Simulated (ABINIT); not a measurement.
## Completion of the band sum in GW: NaCl (Fm-3m)

Can a closure trick stand in for empty bands in GW on NaCl (Fm-3m)?

Method: PBE and many-body steps on it, plane waves, in ABINIT 10.8.3.

The database entry behind the starting cell differs from later determinations by our own check (an axis about 0.4 % short against later determinations), so it need not match the best structure at ambient conditions.

## (1) Set-up

Symmetry: Fm-3m, No. 225, cubic system. Conventional cell: a = 5.620 Å, b = 5.620 Å, c = 5.620 Å, α = 90.00°, β = 90.00°, γ = 90.00°. Nearest to Na lie 6 Cl at 2.81 Å. Nearest to Cl lie 6 Na at 2.81 Å. Farther neighbours and most contacts between anions are not listed.

The cell and positions come from the Crystallography Open Database and are kept as given unless a step says otherwise.

## (2) Empty states on the mesh, 6×6×6 mesh, 148 bands

This step: ABINIT 10.8.3; DFT, PBE, plane waves, norm-conserving pseudopotentials.

The sums over transitions need many empty states on a uniform mesh; this step solves for them.

Input file run.abi:

```
acell 3*1.0 Angstrom
rprim 
  0.000000000000 2.810000000000 2.810000000000
  2.810000000000 0.000000000000 2.810000000000
  2.810000000000 2.810000000000 0.000000000000
ntypat 2
znucl 11 17
natom 2
typat 1 2
xred 
  0.000000000000 0.000000000000 0.000000000000
  0.500000000000 0.500000000000 0.500000000000
pp_dirpath "pseudos"
pseudos "Na.upf, Cl.upf"
ecut 38
ngkpt 6 6 6
nshiftk 1
shiftk 0 0 0
kptopt 1
chksymbreak 0
irdden 1
istwfk *1
nband 148
prtvol 0
optdriver 6
gwr_task "HDIAGO"
paral_kgb 0
occopt 1
indata_prefix "in"
outdata_prefix "out"
tmpdata_prefix "tmp"
```

On the command line:

```console
$ OMP_NUM_THREADS=1 mpirun -n 8 abinit run.abi > log
```

The program printed:

```text
.Version 10.8.3 of ABINIT. v10.8.2 released Aug 2026.

 Symmetries : space group Fm -3 m (#225); Bravais cF (face-center cubic)
[... echo of the input left out ...]
== DATASET  1 ==================================================================
-   mpi_nproc: 8, omp_nthreads: 1 (-1 if OMP is not activated)

--- !DatasetInfo
iteration_state: {dtset: 1, }
dimensions: {natom: 2, nkpt: 16, mband: 148, nsppol: 1, nspinor: 1, nspden: 1, mpw: 3383, }
cutoff_energies: {ecut:  38.0, pawecutdg:  -1.0, }
[...]
Direct band gap semiconductor
 Fundamental gap:     5.150 (eV)
   VBM:    -0.539 (eV) at k: [ 0.0000E+00,  0.0000E+00,  0.0000E+00]
   CBM:     4.611 (eV) at k: [ 0.0000E+00,  0.0000E+00,  0.0000E+00]
 Direct gap:         5.150 (eV) at k: [ 0.0000E+00,  0.0000E+00,  0.0000E+00]

== END DATASET(S) ==============================================================
================================================================================

 -outvars: echo values of variables after computation  --------
           etotal      0.0000000000E+00
            nband         148
             nkpt          16
          spgroup         225
 [... the other variables as echoed above ...]

 Calculation completed.
```

The job ended after 1.8 min (8 MPI ranks of Arm Neoverse N1, shared host; peak memory 5.3 GiB; 14 min of CPU time).

This step gave:

| Property | Result |
| --- | --- |
| gap | 5.150 eV |
| k of the valence top | 0, 0, 0 |
| k of the conduction bottom | 0, 0, 0 |
| least direct gap | 5.150 eV |
| k points computed | 16 |
| lowest point of the top converged band, above the valence top | 110.2814 eV |

On this mesh the gap is 5.150 eV.

The density comes from a self-consistent run that is not shown.

## (3) Screening, 6×6×6 mesh, 140 bands, screening to 190.5 eV

The RPA dielectric matrix is built and inverted for each q.

This step: RPA screening on PBE, plane waves, norm-conserving pseudopotentials.

run.abi, as its differences from that of step 2:

```diff
@@ -20,10 +20,11 @@
 chksymbreak 0
-irdden 1
 istwfk *1
-nband 148
-prtvol 0
-optdriver 6
-gwr_task "HDIAGO"
-paral_kgb 0
 occopt 1
+irdwfk 1
+optdriver 3
+nband 140
+ecuteps 7
+inclvkb 2
+awtr 1
+symchi 1
 indata_prefix "in"
```

The program printed:

```text
.Version 10.8.3 of ABINIT. v10.8.2 released Aug 2026.

 Symmetries : space group Fm -3 m (#225); Bravais cF (face-center cubic)
[... echo of the input left out ...]
== DATASET  1 ==================================================================
-   mpi_nproc: 8, omp_nthreads: 1 (-1 if OMP is not activated)

--- !DatasetInfo
iteration_state: {dtset: 1, }
dimensions: {natom: 2, nkpt: 16, mband: 140, nsppol: 1, nspinor: 1, nspden: 1, mpw: 3383, }
cutoff_energies: {ecut:  38.0, pawecutdg:  -1.0, }
electrons: {nelect:   1.60000000E+01, charge:   0.00000000E+00, occopt:   1.00000000E+00, tsmear:   1.00000000E-02, }

 SCREENING: Calculation of the susceptibility and dielectric matrices

 Based on a program developped by R.W. Godby, V. Olevano, G. Onida, and L. Reining.
 Incorporated in ABINIT by V. Olevano, G.-M. Rignanese, and M. Torrent.
.Using double precision arithmetic ; gwpc =  8

[... cell and pseudopotentials left out ...]
--------------------------------------------------------------------------------

 ==== K-mesh for the wavefunctions ====
 Number of points in the irreducible wedge :    16
[... list of points left out ...]
 Together with 48 symmetry operations and time-reversal symmetry
 yields   216 points in the full Brillouin Zone.

 ==== Q-mesh for the screening function ====
 Number of points in the irreducible wedge :    16
[... list of points left out ...]
 Together with 48 symmetry operations and time-reversal symmetry
 yields   216 points in the full Brillouin Zone.

 setmesh: FFT mesh size selected  =    30x   30x   30
          total number of points  =        27000

 vcoul_init : cutoff-mode = AUXILIARY_FUNCTION
 q-points for optical limit:   1
     1)      0.000010    0.000020    0.000030

- screening: taking advantage of time-reversal symmetry
- Maximum band index for partially occupied states nbvw = 8
- Remaining bands to be divided among processors   nbcw = 132
- Number of bands treated by each node ~16

 Number of electrons calculated from density =   16.0000; Expected =   16.0000
 average of density, n =  0.053429
 r_s =    1.6471
 omega_plasma =   22.2968 [eV]

 calculating chi0 at frequencies [eV] :
  1    0.000000E+00    0.000000E+00
  2    0.000000E+00    2.229681E+01

--------------------------------------------------------------------------------
  q-point number  1        q = ( 0.000000, 0.000000, 0.000000) [r.l.u.]
--------------------------------------------------------------------------------
[... chi0 elements left out ...]
 For q-point:  0.000010 0.000020 0.000030
  dielectric constant =   2.3511
  dielectric constant without local fields =   2.7652

  Average fulfillment of the sum rule on Im[epsilon] for q-point    1 :     70.09  [%]
[... wings left out ...]
  q-point number  2        q = ( 0.166667, 0.000000, 0.000000) [r.l.u.]
--------------------------------------------------------------------------------
[... chi0 elements left out ...]
  Average fulfillment of the sum rule on Im[epsilon] for q-point    2 :     79.14  [%]

 [... 14 further q-points ...]
```

It took 4.4 min on 8 MPI ranks; peak memory 2.4 GiB; 35 min of CPU time.

Numbers from this step:

```
ε∞ with local fields, on this mesh, along the program's q direction : 2.351
the same without local fields                                       : 2.765
plasma frequency                                                    : 22.30 eV
plane waves in the screening matrix                                 : 259
```

Local fields lower ε∞ by 15 %.

## (4) 140 bands

The self-energy is evaluated for the states that the input lists, and the levels follow from it, in one-shot runs by the linearised quasiparticle equation.

This step: G0W0 on PBE, plane waves, norm-conserving pseudopotentials.

run.abi, as its differences from that of step 3:

```diff
@@ -23,8 +23,15 @@
 irdwfk 1
-optdriver 3
+optdriver 4
 nband 140
+gwcalctyp 0
+ecutsigx 38
+symsigma 1
+nkptgw 1
+kptgw 
+  0.0000000000 0.0000000000 0.0000000000
+bdgw 
+  6 12
 ecuteps 7
-inclvkb 2
-awtr 1
-symchi 1
+irdscr 1
+ppmodel 1
 indata_prefix "in"
```

The program printed:

```text
.Version 10.8.3 of ABINIT. v10.8.2 released Aug 2026.

 Symmetries : space group Fm -3 m (#225); Bravais cF (face-center cubic)
[... echo of the input left out ...]
== DATASET  1 ==================================================================
-   mpi_nproc: 8, omp_nthreads: 1 (-1 if OMP is not activated)

--- !DatasetInfo
iteration_state: {dtset: 1, }
dimensions: {natom: 2, nkpt: 16, mband: 140, nsppol: 1, nspinor: 1, nspden: 1, mpw: 3383, }
cutoff_energies: {ecut:  38.0, pawecutdg:  -1.0, }
electrons: {nelect:   1.60000000E+01, charge:   0.00000000E+00, occopt:   1.00000000E+00, tsmear:   1.00000000E-02, }

 SIGMA: Calculation of the GW corrections

 Based on a program developped by R.W. Godby, V. Olevano, G. Onida, and L. Reining.
 Incorporated in ABINIT by V. Olevano, G.-M. Rignanese, and M. Torrent.
.Using double precision arithmetic ; gwpc =  8

[... cell and pseudopotentials left out ...]
--------------------------------------------------------------------------------

 ==== K-mesh for the wavefunctions ====
 Number of points in the irreducible wedge :    16
[... list of points left out ...]
 Together with 48 symmetry operations and time-reversal symmetry
 yields   216 points in the full Brillouin Zone.

 ==== Q-mesh for screening function ====
 Number of points in the irreducible wedge :    16
[... list of points left out ...]
 Together with 48 symmetry operations and time-reversal symmetry
 yields   216 points in the full Brillouin Zone.

 vcoul_init : cutoff-mode = AUXILIARY_FUNCTION
 q-points for optical limit:   1
     1)      0.000010    0.000020    0.000030
 setmesh: FFT mesh size selected  =    45x   45x   45
          total number of points  =        91125

 Number of electrons calculated from density =   16.0000; Expected =   16.0000
 average of density, n =  0.053429
 r_s =    1.6471
 omega_plasma =   22.2968 [eV]

 === KS Band Gaps ===
  >>>> For spin  1
   Minimum direct gap =   5.1497 [eV], located at k-point      :   0.0000  0.0000  0.0000
   Fundamental gap    =   5.1497 [eV], Top of valence bands at :   0.0000  0.0000  0.0000
                                       Bottom of conduction at :   0.0000  0.0000  0.0000
 SIGMA fundamental parameters:
 PLASMON POLE MODEL  1
 number of plane-waves for SigmaX                 3383
 number of plane-waves for SigmaC and W            259
 number of plane-waves for wavefunctions          3383
 number of bands                                   140
 number of independent spin polarizations            1
 number of spinorial components                      1
 number of k-points in IBZ                          16
 number of q-points in IBZ                          16
 number of symmetry operations                      48
 number of k-points in BZ                          216
 number of q-points in BZ                          216
 number of frequencies for dSigma/dE                 9
 frequency step for dSigma/dE [eV]                0.25
 number of omega for Sigma on real axis              0
 max omega for Sigma on real axis  [eV]           0.00
 zcut for avoiding poles [eV]                     0.10

 EPSILON^-1 parameters (SCR file):
 dimension of the eps^-1 matrix on file            259
 dimension of the eps^-1 matrix used               259
 number of plane-waves for wavefunctions          3383
 number of bands                                   140
 number of q-points in IBZ                          16
 number of frequencies                               2
 number of real frequencies                          1
 number of imag frequencies                          1

 matrix elements of self-energy operator (all in [eV])

 Perturbative Calculation

--- !SelfEnergy_ee
iteration_state: {dtset: 1, }
kpoint     : [   0.000,    0.000,    0.000, ]
spin       : 1
KS_gap     :    5.150
QP_gap     :    8.080
Delta_QP_KS:    2.930
data: !SigmaeeData |
     Band     E0 <VxcDFT>   SigX SigC(E0)      Z dSigC/dE  Sig(E)    E-E0       E
        6  -0.539 -14.493 -18.976   1.818   0.810  -0.235 -16.651  -2.158  -2.697
        7  -0.539 -14.493 -18.976   1.818   0.810  -0.235 -16.651  -2.158  -2.697
        8  -0.539 -14.493 -18.976   1.818   0.810  -0.235 -16.651  -2.158  -2.697
        9   4.611  -8.179  -4.218  -3.068   0.864  -0.157  -7.407   0.772   5.383
       10  10.523  -8.377  -3.612  -3.301   0.859  -0.164  -7.119   1.258  11.781
       11  10.523  -8.377  -3.612  -3.301   0.859  -0.164  -7.119   1.258  11.781
       12  10.523  -8.377  -3.612  -3.301   0.859  -0.164  -7.119   1.258  11.781

== END DATASET(S) ==============================================================
================================================================================

 -outvars: echo values of variables after computation  --------
           etotal      0.0000000000E+00
            nband         140
             nkpt          16
          spgroup         225
 [... the other variables as echoed above ...]

 Calculation completed.
```

The job ended after 16 s (8 MPI ranks; peak memory 2.4 GiB).

This step gave:

```yaml
g0w0_gap_on_the_points_computed: 8.08 eV
starting_gap_on_the_mesh: 5.150 eV
k_of_the_valence_top: 0, 0, 0
k_of_the_conduction_bottom: 0, 0, 0
z_at_the_valence_top: 0.81
z_at_the_conduction_bottom: 0.864
least_direct_g0w0_gap_on_the_computed_points: 8.08 eV
```

The gap on the mesh goes from 5.15 eV to 8.08 eV, a correction of +2.93 eV.

## (5) Screening, 6×6×6 mesh, 19 bands, screening to 190.5 eV

This step: RPA screening on PBE, plane waves, norm-conserving pseudopotentials.

run.abi, as its differences from that of step 4:

```diff
@@ -23,15 +23,8 @@
 irdwfk 1
-optdriver 4
-nband 140
-gwcalctyp 0
-ecutsigx 38
-symsigma 1
-nkptgw 1
-kptgw 
-  0.0000000000 0.0000000000 0.0000000000
-bdgw 
-  6 12
+optdriver 3
+nband 19
 ecuteps 7
-irdscr 1
-ppmodel 1
+inclvkb 2
+awtr 1
+symchi 1
 indata_prefix "in"
```

The program printed:

```text
.Version 10.8.3 of ABINIT. v10.8.2 released Aug 2026.

 Symmetries : space group Fm -3 m (#225); Bravais cF (face-center cubic)
[... echo of the input left out ...]
== DATASET  1 ==================================================================
-   mpi_nproc: 8, omp_nthreads: 1 (-1 if OMP is not activated)

--- !DatasetInfo
iteration_state: {dtset: 1, }
dimensions: {natom: 2, nkpt: 16, mband: 19, nsppol: 1, nspinor: 1, nspden: 1, mpw: 3383, }
cutoff_energies: {ecut:  38.0, pawecutdg:  -1.0, }
electrons: {nelect:   1.60000000E+01, charge:   0.00000000E+00, occopt:   1.00000000E+00, tsmear:   1.00000000E-02, }

 SCREENING: Calculation of the susceptibility and dielectric matrices

 Based on a program developped by R.W. Godby, V. Olevano, G. Onida, and L. Reining.
 Incorporated in ABINIT by V. Olevano, G.-M. Rignanese, and M. Torrent.
.Using double precision arithmetic ; gwpc =  8

[... cell and pseudopotentials left out ...]
--------------------------------------------------------------------------------

 ==== K-mesh for the wavefunctions ====
 Number of points in the irreducible wedge :    16
[... list of points left out ...]
 Together with 48 symmetry operations and time-reversal symmetry
 yields   216 points in the full Brillouin Zone.

 ==== Q-mesh for the screening function ====
 Number of points in the irreducible wedge :    16
[... list of points left out ...]
 Together with 48 symmetry operations and time-reversal symmetry
 yields   216 points in the full Brillouin Zone.

 setmesh: FFT mesh size selected  =    30x   30x   30
          total number of points  =        27000

 vcoul_init : cutoff-mode = AUXILIARY_FUNCTION
 q-points for optical limit:   1
     1)      0.000010    0.000020    0.000030

- screening: taking advantage of time-reversal symmetry
- Maximum band index for partially occupied states nbvw = 8
- Remaining bands to be divided among processors   nbcw = 11
- Number of bands treated by each node ~1

 Number of electrons calculated from density =   16.0000; Expected =   16.0000
 average of density, n =  0.053429
 r_s =    1.6471
 omega_plasma =   22.2968 [eV]

 calculating chi0 at frequencies [eV] :
  1    0.000000E+00    0.000000E+00
  2    0.000000E+00    2.229681E+01

--------------------------------------------------------------------------------
  q-point number  1        q = ( 0.000000, 0.000000, 0.000000) [r.l.u.]
--------------------------------------------------------------------------------
[... chi0 elements left out ...]
 For q-point:  0.000010 0.000020 0.000030
  dielectric constant =   2.3014
  dielectric constant without local fields =   2.7162

  Average fulfillment of the sum rule on Im[epsilon] for q-point    1 :     16.91  [%]
[... wings left out ...]
  q-point number  2        q = ( 0.166667, 0.000000, 0.000000) [r.l.u.]
--------------------------------------------------------------------------------
[... chi0 elements left out ...]
  Average fulfillment of the sum rule on Im[epsilon] for q-point    2 :     40.27  [%]

 [... 14 further q-points ...]
```

The job ended after 28 s (8 MPI ranks; peak memory 1.4 GiB).

This step gave:

- ε∞ with local fields, on this mesh, along the program's q direction: 2.301
- the same without local fields: 2.716
- plasma frequency: 22.30 eV
- plane waves in the screening matrix: 259

## (6) 19 bands

This step: G0W0 on PBE, plane waves, norm-conserving pseudopotentials.

run.abi, as its differences from that of step 5:

```diff
@@ -23,8 +23,15 @@
 irdwfk 1
-optdriver 3
+optdriver 4
 nband 19
+gwcalctyp 0
+ecutsigx 38
+symsigma 1
+nkptgw 1
+kptgw 
+  0.0000000000 0.0000000000 0.0000000000
+bdgw 
+  6 12
 ecuteps 7
-inclvkb 2
-awtr 1
-symchi 1
+irdscr 1
+ppmodel 1
 indata_prefix "in"
```

The program printed:

```text
.Version 10.8.3 of ABINIT. v10.8.2 released Aug 2026.

 Symmetries : space group Fm -3 m (#225); Bravais cF (face-center cubic)
[... echo of the input left out ...]
== DATASET  1 ==================================================================
-   mpi_nproc: 8, omp_nthreads: 1 (-1 if OMP is not activated)

--- !DatasetInfo
iteration_state: {dtset: 1, }
dimensions: {natom: 2, nkpt: 16, mband: 19, nsppol: 1, nspinor: 1, nspden: 1, mpw: 3383, }
cutoff_energies: {ecut:  38.0, pawecutdg:  -1.0, }
electrons: {nelect:   1.60000000E+01, charge:   0.00000000E+00, occopt:   1.00000000E+00, tsmear:   1.00000000E-02, }

 SIGMA: Calculation of the GW corrections

 Based on a program developped by R.W. Godby, V. Olevano, G. Onida, and L. Reining.
 Incorporated in ABINIT by V. Olevano, G.-M. Rignanese, and M. Torrent.
.Using double precision arithmetic ; gwpc =  8

[... cell and pseudopotentials left out ...]
--------------------------------------------------------------------------------

 ==== K-mesh for the wavefunctions ====
 Number of points in the irreducible wedge :    16
[... list of points left out ...]
 Together with 48 symmetry operations and time-reversal symmetry
 yields   216 points in the full Brillouin Zone.

 ==== Q-mesh for screening function ====
 Number of points in the irreducible wedge :    16
[... list of points left out ...]
 Together with 48 symmetry operations and time-reversal symmetry
 yields   216 points in the full Brillouin Zone.

 vcoul_init : cutoff-mode = AUXILIARY_FUNCTION
 q-points for optical limit:   1
     1)      0.000010    0.000020    0.000030
 setmesh: FFT mesh size selected  =    45x   45x   45
          total number of points  =        91125

 Number of electrons calculated from density =   16.0000; Expected =   16.0000
[...]
number of q-points in BZ                          216
 number of frequencies for dSigma/dE                 9
 frequency step for dSigma/dE [eV]                0.25
 number of omega for Sigma on real axis              0
 max omega for Sigma on real axis  [eV]           0.00
 zcut for avoiding poles [eV]                     0.10

 EPSILON^-1 parameters (SCR file):
 dimension of the eps^-1 matrix on file            259
 dimension of the eps^-1 matrix used               259
 number of plane-waves for wavefunctions          3383
 number of bands                                    19
 number of q-points in IBZ                          16
 number of frequencies                               2
 number of real frequencies                          1
 number of imag frequencies                          1

 matrix elements of self-energy operator (all in [eV])

 Perturbative Calculation

--- !SelfEnergy_ee
iteration_state: {dtset: 1, }
kpoint     : [   0.000,    0.000,    0.000, ]
spin       : 1
KS_gap     :    5.150
QP_gap     :    7.889
Delta_QP_KS:    2.739
data: !SigmaeeData |
     Band     E0 <VxcDFT>   SigX SigC(E0)      Z dSigC/dE  Sig(E)    E-E0       E
        6  -0.539 -14.493 -18.976   2.842   0.815  -0.226 -15.831  -1.338  -1.877
        7  -0.539 -14.493 -18.976   2.842   0.815  -0.226 -15.831  -1.338  -1.877
        8  -0.539 -14.493 -18.976   2.842   0.815  -0.226 -15.831  -1.338  -1.877
        9   4.611  -8.179  -4.218  -2.354   0.872  -0.147  -6.778   1.401   6.012
       10  10.523  -8.377  -3.612  -2.165   0.871  -0.149  -6.114   2.263  12.786
       11  10.523  -8.377  -3.612  -2.165   0.871  -0.149  -6.114   2.263  12.786
       12  10.523  -8.377  -3.612  -2.165   0.871  -0.149  -6.114   2.263  12.786

== END DATASET(S) ==============================================================
================================================================================

 -outvars: echo values of variables after computation  --------
           etotal      0.0000000000E+00
            nband          19
             nkpt          16
          spgroup         225
 [... the other variables as echoed above ...]

 Calculation completed.
```

It took 5.8 s on 8 MPI ranks; peak memory 1 GiB.

This step gave:

| Property | Result |
| --- | --- |
| G0W0 gap on the points computed | 7.889 eV |
| starting gap on the mesh | 5.150 eV |
| k of the valence top | 0, 0, 0 |
| k of the conduction bottom | 0, 0, 0 |
| Z at the valence top | 0.815 |
| Z at the conduction bottom | 0.872 |
| least direct G0W0 gap on the computed points | 7.889 eV |

Against G0W0 in ABINIT (6×6×6 mesh, 140 bands, screening to 190.5 eV, Godby-Needs plasmon pole), the gap moves by −0.191 eV.

[end of part 1 of 2]

[Paths, hosts, dates, memory and timing lines, banners, echoed tables and standing remarks are left out of the program output.]

[Logs are printed without paths, hosts, clocks, repeated set-up lines and the standing remarks that a program may print on its own settings, such as how far it seeks lower states.]

[Runs of the session that timed out or met a known fault of the program may be left out.]

[Hosts, paths, dates, database ids (printed as entryN), source tags and the programs' standing remarks are cut or masked in the printed files.]

[G0W0 gaps are taken among the corrected bands and points alone; a level outside them can change the order at an edge.]

[Where the unnamed code stands beside ABINIT at settings called matched, ABINIT's density can come from a denser mesh and the files from another edition; pairs whose starting gaps differed by over 0.03 eV were left out, so agreement reads better than it is.]
